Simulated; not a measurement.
# YN (Fm-3m): converging a phonon calculation, part 2 of 2

Aim: how dense must the meshes and how high the cutoff be for the phonons of YN (Fm-3m)?

DFT PBEsol, scalar-relativistic, plane waves, PAW.

So far, highest frequency on the path or at a solved wavevector (cm⁻¹): step 3 (phonons on a q mesh) 564; step 4 (q mesh 2×2×2) 557; step 10 (k-mesh 8×8×8, q mesh 2×2×2) 558. The relaxed cell has a = 4.856 Å (conventional setting).

**13. The series together**

Times are for 4 threads of Arm Neoverse V1, shared host. The runs compared:

```
no.    k-mesh  lowest mode on the q mesh (acoustic modes at Γ apart) (cm⁻¹)  highest frequency on the path or at a solved wavevector (cm⁻¹)  time  memory (GiB)
  1     8×8×8                                                        -145.9                                                           557.6  12 s          0.52
  2  12×12×12                                                         141.3                                                           557.1  29 s          0.81
  3  18×18×18                                                         141.4                                                             557  81 s           1.8
```

The runs together. Table of phonon density of states by wavenumber; read off at these points; values in 1/cm⁻¹/cell:

```
wavenumber (cm⁻¹)    8×8×8  12×12×12  18×18×18
             -145   3.0e-5         -         -
             -125   4.8e-4         -         -
             -105   6.1e-4         -         -
              -85   6.4e-4         -         -
              -65   5.2e-4         -         -
              -55   4.6e-4         -         -
              -35   4.3e-4         -         -
              -15   4.6e-4         -         -
                5   5.0e-4    5.0e-6    5.0e-6
               25   6.1e-4    6.5e-5    6.5e-5
               45    0.001    3.5e-4    3.6e-4
               65   0.0023    1.0e-3    1.0e-3
               85  0.00532   0.00253   0.00248
              105   0.0120   0.00577   0.00558
              115   0.0196   0.00855   0.00821
              135   0.0396    0.0206    0.0191
              155   0.0154    0.0396    0.0323
              175   0.0129    0.0168    0.0187
              195  0.00868    0.0139    0.0145
              215   0.0191   0.00733   0.00830
              235   0.0281    0.0248    0.0248
              255   0.0202     0.014    0.0139
              275   0.0162    0.0138   0.00951
              295   0.0142    0.0153    0.0142
              305   0.0129    0.0151    0.0142
              325   0.0103    0.0210    0.0183
              345  0.00924    0.0143    0.0203
              365  0.00991    0.0116    0.0127
              385   0.0117    0.0138    0.0134
              405  0.00191   0.00415   0.00594
              425  0.00521   0.00315   0.00269
              445   0.0076   0.00868   0.00883
              465  0.00628    0.0066   0.00666
              475  0.00664   0.00681   0.00689
              495   0.0112   0.00944   0.00886
              505   0.0171    0.0152    0.0145
              515  0.00785    0.0131    0.0141
              535  0.00308   0.00428   0.00469
              555   5.5e-4    7.1e-4    7.5e-4
```

The runs together, line N. Table of partial phonon density of states, N by wavenumber; read off at these points; values in 1/cm⁻¹/cell:

```
wavenumber (cm⁻¹)    8×8×8  12×12×12  18×18×18
           -140.0   1.6e-4         -         -
           -120.0   5.0e-4         -         -
           -100.0   2.9e-4         -         -
            -80.0   4.4e-4         -         -
            -60.0   5.5e-4         -         -
            -40.0   6.0e-5         -         -
            -20.0   1.7e-4         -         -
              0.0   3.0e-5         0         0
             20.0   8.3e-5    2.7e-6    2.7e-6
             40.0   3.6e-4    2.9e-5    2.9e-5
             60.0   5.1e-4    5.2e-5    5.2e-5
             80.0   6.0e-4    8.6e-5    9.8e-5
            100.0  0.00124    5.0e-5    6.7e-5
            120.0  0.00148    7.0e-5    9.0e-5
            140.0  0.00142    1.3e-4    1.1e-4
            160.0   8.6e-4    5.2e-4    2.4e-4
            180.0  0.00160    5.9e-4    3.7e-4
            200.0  0.00205    8.5e-4    9.7e-4
            220.0  0.00627   0.00138   0.00147
            240.0  0.00967   0.00245   0.00246
            260.0   0.0105   0.00496   0.00242
            280.0   0.0107   0.00994   0.00515
            300.0   0.0110    0.0126    0.0126
            310.5   0.0118    0.0167    0.0139
            320.0   0.0105    0.0187    0.0168
            333.6  0.00961    0.0204    0.0237
            340.0  0.00842    0.0175    0.0241
            360.0  0.00986    0.0122    0.0132
            380.0   0.0122    0.0116    0.0128
            400.0  0.00272   0.00752   0.00972
            420.0  0.00349   0.00295   0.00249
            435.6  0.00704   0.00646   0.00647
            440.0  0.00693   0.00788   0.00766
            460.0  0.00619   0.00606   0.00627
            480.0  0.00753   0.00629   0.00673
            500.0   0.0136    0.0112    0.0110
            505.1   0.0150    0.0131    0.0125
            509.7   0.0120    0.0146    0.0140
            520.0  0.00617   0.00859   0.00976
            540.0  0.00258   0.00341   0.00369
            560.0   3.0e-4    2.9e-4    3.1e-4
            580.0        0         -         -
```

**14. Another cutoff, cutoff 170 eV, q mesh 2×2×2**

The cutoff is set to 170 eV on a small fixed q mesh.

File input.yaml:

```yaml
crystal:
  lattice:
    - [0.0, 2.4281564098, 2.4281564098]
    - [2.4281564098, 0.0, 2.4281564098]
    - [2.4281564098, 2.4281564098, 0.0]
  atoms:
    - { symbol: "Y", position: [0.0, 0.0, 0.0] }
    - { symbol: "N", position: [0.5, 0.5, 0.5] }
kpoints:
  mp_grid: { grid: [12, 12, 12] }
hamiltonian:
  xc: pbesol
scf:
  occupations: { method: gaussian, width: 0.01 }
output:
  eigenvalues: true
phonons:
  method: dfpt
  qmesh: [2, 2, 2]
  temperatures: { t_max: 1000, t_step: 50 }
  qpath:
    path:
      - [[0.0, 0.0, 0.0], [0.5, 0.0, 0.5], [0.625, 0.25, 0.625]]
      - [[0.375, 0.375, 0.75], [0.0, 0.0, 0.0], [0.5, 0.5, 0.5], [0.5, 0.25, 0.75], [0.5, 0.0, 0.5]]
    npoints: 10
basis:
  ecutwfc: 170
```

On the command line:

```console
dft run input.yaml --threads 4 --pin off --max-ram 7168MiB --backend cpu --events-out ev --progress --plain --runs-dir out
```

The job ended after 7 s (4 threads of Arm Neoverse V1, shared host; peak memory 0.46 GiB).

The run finished; it serves as a test, and its numbers are not taken as the result.

**15. Another cutoff, cutoff 230 eV, q mesh 2×2×2**

The cutoff is set to 230 eV on a small fixed q mesh.

Edit input.yaml of step 14 so:

```diff
@@ -26,2 +26,2 @@
 basis:
-  ecutwfc: 170
+  ecutwfc: 230
```

Wall time 34 s (4 threads); peak memory 0.93 GiB.

The run finished; it serves as a test, and its numbers are not taken as the result.

**16. Another cutoff, cutoff 290 eV, q mesh 2×2×2**

The cutoff is set to 290 eV on a small fixed q mesh.

Edit input.yaml of step 15 so:

```diff
@@ -26,2 +26,2 @@
 basis:
-  ecutwfc: 230
+  ecutwfc: 290
```

Elapsed: 30 s, on 4 threads; peak memory 0.86 GiB.

The run finished; it serves as a test, and its numbers are not taken as the result.

**17. Another cutoff, cutoff 360 eV, q mesh 2×2×2**

The cutoff is set to 360 eV on a small fixed q mesh.

Edit input.yaml of step 16 so:

```diff
@@ -26,2 +26,2 @@
 basis:
-  ecutwfc: 290
+  ecutwfc: 360
```

Elapsed: 27 s, on 4 threads; peak memory 0.77 GiB; 99 s of CPU time.

The highest optical mode at the zone centre (no LO-TO term) is 169.2 cm⁻¹, +1.1 cm⁻¹ against the base run.

**18. Another cutoff, cutoff 550 eV, q mesh 2×2×2**

The cutoff is set to 550 eV on a small fixed q mesh.

Edit input.yaml of step 17 so:

```diff
@@ -26,2 +26,2 @@
 basis:
-  ecutwfc: 360
+  ecutwfc: 550
```

Elapsed: 43 s, on 4 threads; peak memory 0.95 GiB; 2.7 min of CPU time.

The highest optical mode at the zone centre (no LO-TO term) is 167.7 cm⁻¹, -0.5 cm⁻¹ against the base run.

**19. Results**

| Quantity | Value |
| --- | --- |
| mean frequency, q mesh 2×2×2 | 281 cm⁻¹ |
| mean frequency, q mesh 3×3×3 | 291 cm⁻¹ |
| mean frequency, q mesh 6×6×6 | 293 cm⁻¹ |
| highest optical mode at the zone centre (no LO-TO term), k-mesh 4×4×4 | -375 cm⁻¹ |
| highest optical mode at the zone centre (no LO-TO term), k-mesh 6×6×6 | -140 cm⁻¹ |
| highest optical mode at the zone centre (no LO-TO term), k-mesh 8×8×8 | 115 cm⁻¹ |
| highest optical mode at the zone centre (no LO-TO term), k-mesh 12×12×12 | 168 cm⁻¹ |
| highest optical mode at the zone centre (no LO-TO term), k-mesh 18×18×18 | 178 cm⁻¹ |
| highest optical mode at the zone centre (no LO-TO term), cutoff 170 eV | 242 cm⁻¹ |
| highest optical mode at the zone centre (no LO-TO term), cutoff 230 eV | -15.0 cm⁻¹ |
| highest optical mode at the zone centre (no LO-TO term), cutoff 290 eV | 183 cm⁻¹ |
| highest optical mode at the zone centre (no LO-TO term), cutoff 360 eV | 169 cm⁻¹ |
| highest optical mode at the zone centre (no LO-TO term), cutoff 550 eV | 168 cm⁻¹ |

What this shows: Over the whole q mesh series, coarse runs included, the mean frequency runs from 281.2 to 293.2 cm⁻¹; from 3×3×3 on it stays within 2.3 cm⁻¹ of the finest run (6×6×6), against a tolerance of 2.9. Over the whole k mesh series, coarse runs included, the lowest mode on the q mesh (acoustic modes at Γ apart) runs from -1373.3 to 141.4 cm⁻¹; the two finest runs still differ by up to 21.8 cm⁻¹ in a solved mode, so convergence is not shown. Over the whole cutoff series, coarse runs included, the lowest mode on the q mesh (acoustic modes at Γ apart) runs from -15.0 to 160.0 cm⁻¹; from 360 eV on all solved modes stay within 1.5 cm⁻¹ of the finest run (550 eV), against a tolerance of 5.6. All runs share the cell relaxed at the base settings, which is not exactly at rest under another k mesh or cutoff. These are harmonic frequencies at zero temperature: anharmonic shifts, linewidths and thermal expansion are left out.

[Logs are printed without paths, hosts, clocks, repeated set-up lines and the standing remarks that a program may print on its own settings, such as how far it seeks lower states.]

[Hosts, paths, dates, database ids (printed as entryN), source tags and the programs' standing remarks are cut or masked in the printed files.]
